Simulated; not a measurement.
# Zr2AlC (P6_3/mmc) as a conductor: channels at the Fermi level

Aim: how many channels does Zr2AlC (P6_3/mmc) offer at the Fermi level along one axis?

Main program and level: unnamed code; plane-wave DFT, PBE, PAW files; ballistic transport by layer matching (Landauer), zero bias.

**1. Set-up**

The structure is hexagonal, space group P6_3/mmc (No. 194). Conventional cell: a = 3.319 Å, b = 3.319 Å, c = 14.582 Å, α = 90.00°, β = 90.00°, γ = 120.00°. Nearest to Zr lie 3 C at 2.30 Å and 3 Al at 3.06 Å. Nearest to Al lie 6 Zr at 3.06 Å. Nearest to C lie 6 Zr at 2.30 Å. Farther neighbours are not listed.

**2. Ground state**

A single point of the primitive cell comes first: the pressure and the density of states show where the cell and the Fermi level stand.

File input.yaml:

```yaml
crystal:
  lattice:
    - [3.319403802, 0.0, 0.0]
    - [-1.659701901, 2.874688018, 0.0]
    - [0.0, 0.0, 14.58195783]
  atoms:
    - { symbol: Zr, position: [0.3333333333, 0.6666666667, 0.08675601] }
    - { symbol: Zr, position: [0.6666666667, 0.3333333333, 0.58675601] }
    - { symbol: Zr, position: [0.6666666667, 0.3333333333, 0.91324399] }
    - { symbol: Zr, position: [0.3333333333, 0.6666666667, 0.41324399] }
    - { symbol: Al, position: [0.3333333333, 0.6666666667, 0.75] }
    - { symbol: Al, position: [0.6666666667, 0.3333333333, 0.25] }
    - { symbol: C, position: [0.0, 0.0, 0.0] }
    - { symbol: C, position: [0.0, 0.0, 0.5] }
hamiltonian:
  xc: pbe
scf:
  occupations: { method: fermi_dirac, width: 0.1 }
kpoints:
  mp_grid: { grid: [14, 14, 3] }
output:
  dos: { projected: false, e_range: [-8, 6], de: 0.05 }
  forces: true
  stress: true
```

Started as:

```console
dft run input.yaml --threads 2 --pin off --max-ram 4096MiB --backend cpu --events-out ev --progress --plain --runs-dir out
```

Numbers of over 12 decimals in the logs are rounded to 6 here.

Log:

```text
Engine: dft, x86_64-unknown-linux-gnu
Pseudopotentials: kind: paw
Pseudopotential: Zr, paw, valence charge 12, recommended cutoff 420 eV (normal), Zr.paw
Pseudopotential: Al, paw, valence charge 3, recommended cutoff 420 eV (normal), Al.paw
Pseudopotential: C, paw, valence charge 4, recommended cutoff 420 eV (normal), C.paw
Functional definition: PBE
  parameter kappa = 0.804
  parameter beta = 0.066725
  exchange = pbe_x(kappa = kappa, mu = beta*pi^2/3)
  correlation = pbe_c(beta = beta)
Crystal: 8 atoms, lattice volume = 139.145 Å³
Basis set: ecut = 420 eV, 2785 PW (Γ), exchange–correlation on 48×48×200 points (8 copies of the dense FFT grid, shifted against one another)
Bands: 39, of which v1, the nominal top of the filled ones, is band 31 counted from 1 (30 counted from 0)
Symmetry: 24 space group operations
Space group: P63/mmc (ITA 194), of the structure as read, at distance tolerance 5.2e-5 Å
k-points: 48 of 588
Non-local potential: Zr, projectors of the file, l = 0: 3, l = 1: 2, l = 2: 2, l = 3: 2
Non-local potential: Al, projectors of the file, l = 0: 2, l = 1: 2, l = 2: 1
Non-local potential: C, projectors of the file, l = 0: 2, l = 1: 2, l = 2: 1
PAW form: soft (Blöchl's): semilocal exchange-correlation on the pseudo side does not see the compensation charge
PAW one-centre angular grid: Zr, 590 points (default); XC on 64 Gauss nodes
PAW one-centre angular grid: Al, 110 points (default); XC on 64 Gauss nodes
PAW one-centre angular grid: C, 110 points (default); XC on 64 Gauss nodes
Initial density: superposition of atomic densities (neutral atoms: chi_scale 0, normalization atom), corrected by the library's trained network
Initial wavefunctions: pseudopotential atomic-orbital guess
Functional: x = pbe(κ = 0.804, μ = 0.219515), c = pbe(β = 0.066725)
SCF iter   1: F=—  HF=-18317.694331 eV  |F-HF|=—  |Δ(HF+E_count)|=         —  Δρ=3.94e-3  dr2=5.91e-2  ethr=1.77e-3  ⟨swp⟩=6.0  Hψ=7846  notcnv=0  defer=2
preconditioner: auto → Kerker (q_TF=auto, 2.384 Å⁻¹)  [metal: Δε(μ)=0.004 eV  Ē_g=5.597 eV  σ=0.100 eV  W_gap=0.01  n_scr=40 (ndim 8)  ℏωp=17.2 eV  f_vac=0.000  D(μ)=2.81/eV (n_scr^D=8)]
SCF iter   2: F=—  HF=-18317.685711 eV  |F-HF|=—  |Δ(HF+E_count)|=   8.62e-3  Δρ=2.05e-3  dr2=2.24e-2  ethr=9.53e-5  ⟨swp⟩=1.1  Hψ=2269  notcnv=0
SCF iter   3: F=—  HF=-18317.682239 eV  |F-HF|=—  |Δ(HF+E_count)|=   3.47e-3  Δρ=9.14e-4  dr2=1.84e-3  ethr=3.61e-5  ⟨swp⟩=2.0  Hψ=2161  notcnv=0
SCF iter   4: F=—  HF=-18317.681835 eV  |F-HF|=—  |Δ(HF+E_count)|=   4.04e-4  Δρ=1.92e-4  dr2=7.50e-5  ethr=2.96e-6  ⟨swp⟩=2.0  Hψ=2591  notcnv=0
SCF iter   5: F=—  HF=-18317.681808 eV  |F-HF|=—  |Δ(HF+E_count)|=   2.66e-5  Δρ=4.12e-5  dr2=3.06e-6  ethr=1.21e-7  ⟨swp⟩=2.1  Hψ=2921  notcnv=0
SCF iter   6: F=-18317.681808 eV  HF=-18317.681808 eV  |F-HF|=2.73e-8  |Δ(HF+E_count)|=   2.80e-7  Δρ=7.50e-6  dr2=9.66e-8  ethr=1.61e-10  ⟨swp⟩=4.6  Hψ=8520  notcnv=0
SCF 1 converged in 6 iterations: F = -18317.681808 eV  dr2 = 9.66e-8
  greatest PAW one-centre occupation: 0.996 electrons in one spin orbital (limit 2), on the Zr atom at site 3 (counted from 0), in its partial waves of l = 0
SCF converged after 6 iterations
Free energy (F): -18317.681808 eV
Harris-Foulkes:  -18317.681808 eV  (|F-HF|=2.73e-8)
Internal energy: -18317.584213 eV  (E = F + TS)
E sigma→0 (E₀):  -18317.633010 eV
Entropy (-TS):   -0.097595 eV (-12.199 meV/atom)
Fermi energy:    11.631251 eV
--- Per-component energies (eV) ---
  E_band       = -399.614987
  E_kinetic    = 1555.129996
  E_local      = -4257.863023  (includes V_loc(G=0)·N_el)
  E_nonlocal   = 389.123656
  E_hartree    = 1598.573922
  E_xc         = -824.713467
  E_vxc        = -944.059514  (∫ρ·V_xc dr)
  E_paw        = -12946.849675  (= ΣΔE_a)
  E_vpaw       = -339.094775  (= ΣTr[D̂ρ^β])
  E_aug_tail   = 0.000106  (compensation charges beyond the density's cutoff)
  E_ewald      = -3830.985729
  E_smearing   = -0.097595  (= −TS)
  E_closure    = -0.000000  (closes the sum)
  Σ components = -18317.681808   (vs F -18317.681808, Δ=0.00e0)
--- Forces (eV/Å), atoms counted from 1 ---
  atom   1  Zr    -0.00000000     0.00000000    -0.03707106
  atom   2  Zr     0.00000000    -0.00000000    -0.03707106
  atom   3  Zr     0.00000000    -0.00000000     0.03707106
  atom   4  Zr    -0.00000000     0.00000000     0.03707106
  atom   5  Al     0.00000000     0.00000000     0.00000000
  atom   6  Al    -0.00000000    -0.00000000     0.00000000
  atom   7  C      0.00000000    -0.00000000     0.00000000
  atom   8  C      0.00000000     0.00000000     0.00000000
  max |Σ_I F_I| component: 4.05e-17 eV/Å
--- Stress (GPa, compression-positive) ---
        0.132066       0.000000       0.000000
       -0.000000       0.132066       0.000000
        0.000000       0.000000       0.293342
  P = ⅓ Tr σ = 0.1858 GPa (1.858 kbar)
--- Band table (eV; the first three rows and the last of 48) ---
  k-point 0: bands = [... 27 lower, 10.7210, 11.9503, 12.5603, 12.8657, 12.8657, 12.9042, 12.9042, 14.1994, ... 4 higher]
  k-point 1: bands = [... 27 lower, 10.4508, 12.1593, 12.4477, 12.8751, 12.8751, 12.8943, 12.8943, 14.2346, ... 4 higher]
  k-point 2: bands = [... 27 lower, 10.6840, 11.9777, 12.5926, 12.6174, 12.6829, 12.9563, 13.0006, 13.7550, ... 4 higher]
  k-point 47: bands = [... 27 lower, 10.1944, 10.6732, 10.7550, 11.0638, 11.1240, 11.8602, 12.4060, 13.4424, ... 4 higher]
```

The job ended after 5 s (2 threads of Intel Xeon 6975P-C (Granite Rapids), shared host; peak memory 0.58 GiB; 8.5 s of CPU time).

Reading the cycles: dr2 is the Hartree energy of the density residual (eV), the measure of convergence; HF is the Harris–Foulkes estimate of the energy, which meets the free energy F at convergence.

This step gave:

```yaml
free_energy: -18317.6818 eV
energy_at_zero_smearing: -18317.6330 eV
fermi_energy: 11.63 eV
pressure: 0.1858 GPa
```

The density of states has structure finer than the step of the table below, so its rows give means over 0.25 eV, whole bins alone (the curve runs from -8 to 2 eV). Peaks (eV: height): -3.450: 8.22, -2.600: 12.7, -2.350: 22.3, -0.850: 9.25, -0.500: 11.2.

Cut short of the highest computed levels, where the bands run out. Table of density of states by energy, zero at the Fermi level; means over each step:

```csv
energy (eV),density of states (states/eV a cell)
-7.25,0
-7.00,0.0244
-6.75,0.426
-6.50,1.01
-6.25,1.11
-6.00,1.11
-5.75,1.09
-5.50,1.12
-5.25,1.13
-5.00,1.21
-4.75,1.51
-4.50,2.15
-4.25,2.60
-4.00,3.58
-3.75,4.97
-3.50,6.58
-3.25,3.74
-3.00,3.88
-2.75,6.63
-2.50,12.0
-2.25,8.16
-2.00,0.498
-1.75,1.44
-1.50,2.90
-1.25,6.74
-1.00,8.30
-0.75,6.67
-0.50,8.16
-0.25,4.18
0.00,2.47
0.25,2.76
0.50,2.79
0.75,2.61
1.00,3.29
1.25,2.69
1.50,3.86
1.75,3.85
```

The pressure of 0.19 GPa shows that this functional would expand the cell, by an amount that the stiffness sets; the lattice is kept as given.

**3. Current along the normal of (001)**

The cell is set up so that its first two vectors span the (001) plane. A perfect crystal passes every channel, so the count of right-moving states at the Fermi level is the result. The mesh across the current, 26×26, is finer than the density's, because channels open and close sharply across the zone. Energies from -0.27 to 0.27 eV in steps of 0.036 eV cover the slope of the Fermi function at 300 K, so the program can form a conductance.

System of this step: Zr2AlC. The structure is hexagonal, space group P6_3/mmc (No. 194). Conventional cell: a = 3.319 Å, b = 3.319 Å, c = 14.582 Å, α = 90.00°, β = 90.00°, γ = 120.00°. C has 6 Zr at 2.30 Å nearest. Zr has 3 C at 2.30 Å and 3 Al at 3.06 Å nearest. Al has 6 Zr at 3.06 Å nearest. built on the (0 0 1) plane. Farther neighbours are not listed.

File input.yaml:

```yaml
crystal:
  lattice:
    - [3.319403802, 0.0, 0.0]
    - [-1.659701901, 2.874688018, 0.0]
    - [0.0, 0.0, 14.58195783]
  atoms:
    - { symbol: C, position: [0.0, 0.0, 0.0] }
    - { symbol: Zr, position: [0.6666666667, 0.3333333333, 0.08675601] }
    - { symbol: Al, position: [0.3333333333, 0.6666666667, 0.25] }
    - { symbol: Zr, position: [0.6666666667, 0.3333333333, 0.41324399] }
    - { symbol: C, position: [0.0, 0.0, 0.5] }
    - { symbol: Zr, position: [0.3333333333, 0.6666666667, 0.58675601] }
    - { symbol: Al, position: [0.6666666667, 0.3333333333, 0.75] }
    - { symbol: Zr, position: [0.3333333333, 0.6666666667, 0.91324399] }
hamiltonian:
  xc: pbe
scf:
  occupations: { method: fermi_dirac, width: 0.1 }
kpoints:
  mp_grid: { grid: [14, 14, 3] }
output:
  transmission:
    leads: [[0, 0]]
    kmesh: [26, 26]
    e_range: [-0.27, 0.27]
    de: 0.036
```

Log:

```text
[...]
Crystal: 8 atoms, lattice volume = 139.145 Å³
Basis set: ecut = 420 eV, 2785 PW (Γ)
Bands: 39, of which v1, the nominal top of the filled ones, is band 31 counted from 1 (30 counted from 0)
Symmetry: 24 space group operations
[...]
k-points: 48 of 588
[...]
SCF iter   1: F=—  HF=-18317.694515 eV  |F-HF|=—  |Δ(HF+E_count)|=         —  Δρ=3.94e-3  dr2=5.90e-2  ethr=1.77e-3  ⟨swp⟩=6.0  Hψ=7824  notcnv=0  defer=2
[...]
SCF iter   7: F=-18317.681833 eV  HF=-18317.681833 eV  |F-HF|=2.90e-9  |Δ(HF+E_count)|=   1.35e-8  Δρ=1.90e-6  dr2=6.79e-9  ethr=1.61e-10  ⟨swp⟩=3.6  Hψ=4567  notcnv=0
SCF 1 converged in 7 iterations: F = -18317.681833 eV  dr2 = 6.79e-9
[...]
transmission: 154 of 1540 steps passed
transmission: 308 of 1540 steps passed
[...]
transmission: 1540 of 1540 steps passed
SCF converged after 7 iterations
Free energy (F): -18317.681833 eV
[...]
Internal energy: -18317.584239 eV  (E = F + TS)
E sigma→0 (E₀):  -18317.633036 eV
Entropy (-TS):   -0.097594 eV (-12.199 meV/atom)
Fermi energy:    11.631240 eV
[...]
--- Band table (eV; the first three rows and the last of 48) ---
  k-point 0: bands = [... 27 lower, 10.7210, 11.9503, 12.5602, 12.8657, 12.8657, 12.9042, 12.9042, 14.1994, ... 4 higher]
  k-point 1: bands = [... 27 lower, 10.4508, 12.1593, 12.4477, 12.8751, 12.8751, 12.8943, 12.8943, 14.2346, ... 4 higher]
  k-point 2: bands = [... 27 lower, 10.6839, 11.9777, 12.5925, 12.6174, 12.6828, 12.9563, 13.0006, 13.7550, ... 4 higher]
  k-point 47: bands = [... 27 lower, 10.1944, 10.6732, 10.7549, 11.0638, 11.1239, 11.8603, 12.4060, 13.4424, ... 4 higher]
--- Transmission ---
  basis      : 85 plane waves across, 22 finite elements along
  points     : 70, standing for a mesh of 26 x 26
  filling    : by the input's occupations and mesh, since the crystals that have channels conduct as metals do. If one of these is a semiconductor, that mesh has misplaced its level
  energies   : 16 from -0.270000 to 0.270000 eV about the Fermi level, 0.036000 eV apart; the leads are filled to 0.000000 eV, and channels, transmission and decay are at 0.018000 eV
  crystal 0  : Al2Zr4C2, at the sites [0, 0], period 14.5820 Å: whole cells are its period
    offset         : up to 0.0000 Å between an atom of the period and one for which it stands
    filled         : 22.7 meV over the level at which it is neutral
    channels       : 2.396450e-1 a spin
    conductance    : 1.7716e14 S/m² at 300 K; may be off by some 0.0 % by where its bands' edges are placed, 22.6 % from the k-mesh, 3.0 % from the distance to neutral
    slowest decay  : 0.0237 /Å at (0.2692, 0.2308)
```

Run time: 2.7 min. Hardware: 2 threads; peak memory 0.58 GiB.

This step gave:

| Item | Value |
| --- | --- |
| cell area | 9.542 Å² |
| ballistic conductance of the lead | 1.77e14 S/m² |
| estimated errors of the lead's conductance | 0, 22.6, 3 % (band edges, k-mesh, distance from neutral) |
| lead conductance per cell | 0.2182 G₀ |

Per spin. Table of open channels, zone mean, lead by energy, zero at the Fermi level:

| energy (eV) | open channels, zone mean, lead |
| --- | --- |
| -0.270 | 0.346 |
| -0.234 | 0.275 |
| -0.198 | 0.231 |
| -0.162 | 0.222 |
| -0.126 | 0.222 |
| -0.090 | 0.151 |
| -0.054 | 0.204 |
| -0.018 | 0.204 |
| 0.018 | 0.240 |
| 0.054 | 0.240 |
| 0.090 | 0.186 |
| 0.126 | 0.231 |
| 0.162 | 0.204 |
| 0.198 | 0.204 |
| 0.234 | 0.275 |
| 0.270 | 0.249 |

Open channels over k1 and k2. At -0.0180 eV from the Fermi level (the log's summary may quote the solved energy on the other side of it).

Ten even steps from '_' (0.00) to '@' (2.00):
```
______________++________________________++__________
______________++++____________________++++++++______
______________++@@++__________________++++++++++____
______________________________________++++++++++++__
____________++__________++______________++++++++++__
__________++________________++__________++++++++++++
__++++++__________++++++__________++++++____++++++__
____++@@________++________++________@@++____________
______++______++______________++______++____________
______________++________________++__________________
______________++__________________++________________
__________++____________________________++__________
________________++__________________++______________
____________++____________________________++________
__________________++__________________++____________
____________________++________________++____________
______________++______++______________++______++____
______________++@@________++________++________@@++__
____++++++____++++++__________++++++__________++++++
__++++++++++++__________++________________++________
____++++++++++______________++__________++__________
____++++++++++++____________________________________
______++++++++++__________________++@@++____________
________++++++++____________________++++____________
____________++________________________++____________
____________________________________________________
```
Columns: k1 (b1) from -0.5 to 0.462; rows upwards: k2 (b2) from -0.5 to 0.462.

K parallel (0, 0); listed up to 1.236 Å⁻¹. Im kz of the slowest decaying states against energy, zero at the Fermi level:

```
energy (eV)  decay 1 (Å⁻¹)  decay 2 (Å⁻¹)  decay 3 (Å⁻¹)  decay 4 (Å⁻¹)
     -0.270          0.139          0.749          0.841          0.893
     -0.234          0.138          0.747          0.835          0.888
     -0.198          0.138          0.745          0.828          0.883
     -0.162          0.137          0.742          0.822          0.878
     -0.126          0.135          0.740          0.815          0.873
     -0.090          0.133          0.737          0.809          0.868
     -0.054          0.130          0.734          0.802          0.863
     -0.018          0.127          0.732          0.795          0.857
      0.018          0.123          0.729          0.788          0.852
      0.054          0.118          0.726          0.781          0.847
      0.090          0.113          0.723          0.774          0.842
      0.126          0.106          0.720          0.767          0.837
      0.162         0.0977          0.716          0.759          0.831
      0.198         0.0878          0.713          0.752          0.826
      0.234         0.0753          0.709          0.744          0.821
      0.270         0.0585          0.706          0.737          0.815
```

The program's largest error estimate for it is 23 %, from the k-mesh.

By hand: G/A = G0 N/A = 7.748×10⁻⁵ S × 0.2182 / 9.542×10⁻²⁰ m² = 0.177×10¹⁵ S/m², with N the thermal mean of the channels per spin.

(Continued in part 2 of 2.)

[Logs are printed without paths, hosts, clocks, repeated set-up lines and the standing remarks that a program may print on its own settings, such as how far it seeks lower states.]

[Hosts, paths, dates, database ids (printed as entryN), source tags and the programs' standing remarks are cut or masked in the printed files.]
